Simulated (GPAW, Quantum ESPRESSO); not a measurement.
Consider SnSe (Fm-3m).

```cif
data_structure
_symmetry_space_group_name_H-M 'P 1'
_symmetry_Int_Tables_number 1
_cell_length_a 4.2568
_cell_length_b 4.2568
_cell_length_c 4.2568
_cell_angle_alpha 60.000
_cell_angle_beta 60.000
_cell_angle_gamma 60.000
_cell_volume 54.54
loop_
_atom_site_label
_atom_site_type_symbol
_atom_site_fract_x
_atom_site_fract_y
_atom_site_fract_z
_atom_site_occupancy
Sn1 Sn 0.00000 0.00000 0.00000 1
Se2 Se 0.50000 0.50000 0.50000 1
```

Absorber: atom 1, with 6 Se at 3.01 Å (octahedral, site symmetry m-3m). Method: Quantum ESPRESSO XSpectra, LDA, full core hole (charged cell), 12-atom cell with 7.4 Å between holes, 3×3×3 k points, dipole transitions, Lorentzian half width 4.25 eV (not a setting of the program: the run's 0.4 eV curve was folded afterwards with a further Lorentzian).

Question: Where do the maxima of the Sn K edge fall?

Main maxima up to 30 eV above the zero (height): 2.3 eV (1.18) and 25.7 eV (1.14). A K edge sees empty p states on the absorber. 

The Sn K spectrum (energy from the lowest empty level; intensity scaled to a mean of 1 over the first 20 eV; folded afterwards to Lorentzian half width 4.25 eV; the points at xe0, where the cut of filled states can leave a spike, are interpolated):

| E (eV) | intensity |
| --- | --- |
| -2.0 | 0.72 |
| -1.0 | 0.87 |
| 0.0 | 1.02 |
| 1.0 | 1.13 |
| 2.0 | 1.18 |
| 3.0 | 1.17 |
| 4.0 | 1.12 |
| 5.0 | 1.05 |
| 6.0 | 0.99 |
| 7.0 | 0.94 |
| 8.0 | 0.91 |
| 9.0 | 0.90 |
| 10.0 | 0.90 |
| 11.0 | 0.91 |
| 12.0 | 0.92 |
| 13.0 | 0.94 |
| 14.0 | 0.95 |
| 15.0 | 0.97 |
| 16.0 | 0.99 |
| 17.0 | 1.00 |
| 18.0 | 1.00 |
| 19.0 | 1.00 |
| 20.0 | 1.01 |
| 21.0 | 1.03 |
| 22.0 | 1.06 |
| 23.0 | 1.09 |
| 24.0 | 1.12 |
| 25.0 | 1.14 |
| 26.0 | 1.14 |
| 27.0 | 1.13 |
| 28.0 | 1.11 |
| 29.0 | 1.10 |
| 30.0 | 1.08 |
| 31.0 | 1.08 |
| 32.0 | 1.07 |

The structure is a published determination, not relaxed.

What the underlying runs cost (LDA, SnSe, cutoff 47 Ry), all on 4 MPI ranks of Arm Neoverse V1, shared host:

| program | run | atoms | k-mesh | core hole | wall time |
| --- | --- | --- | --- | --- | --- |
| Quantum ESPRESSO's pw.x | SCF | 2 | 8×8×8 | – | 4.6 s |
| Quantum ESPRESSO's pw.x | SCF | 12 | 3×3×3 | FCH | 60 s |
| Quantum ESPRESSO's xspectra.x | absorption spectrum | 12 | 3×3×3 | FCH | 2 min |

Each time is that of one step. Some steps read the files of earlier runs, which need not all be listed here.

[Banner, clock and machine lines of the logs are left out without a mark of their own.]

[Logs are printed without paths, hosts, clocks, repeated set-up lines and the standing remarks that a program may print on its own settings, such as how far it seeks lower states.]

[Hosts, paths, dates, database ids (printed as entryN), source tags and the programs' standing remarks are cut or masked in the printed files.]

[Lists of maxima count a maximum above −3 eV only where it reaches 4 % of the highest in the window and stands out from its surroundings by 2 % of it (1.5 % where it reaches 55 %); shoulders and weaker maxima are passed over, and of the rest the first, up to two pre-edge ones and the few strongest are named.]

[This study's Quantum ESPRESSO runs used version 7.5.]
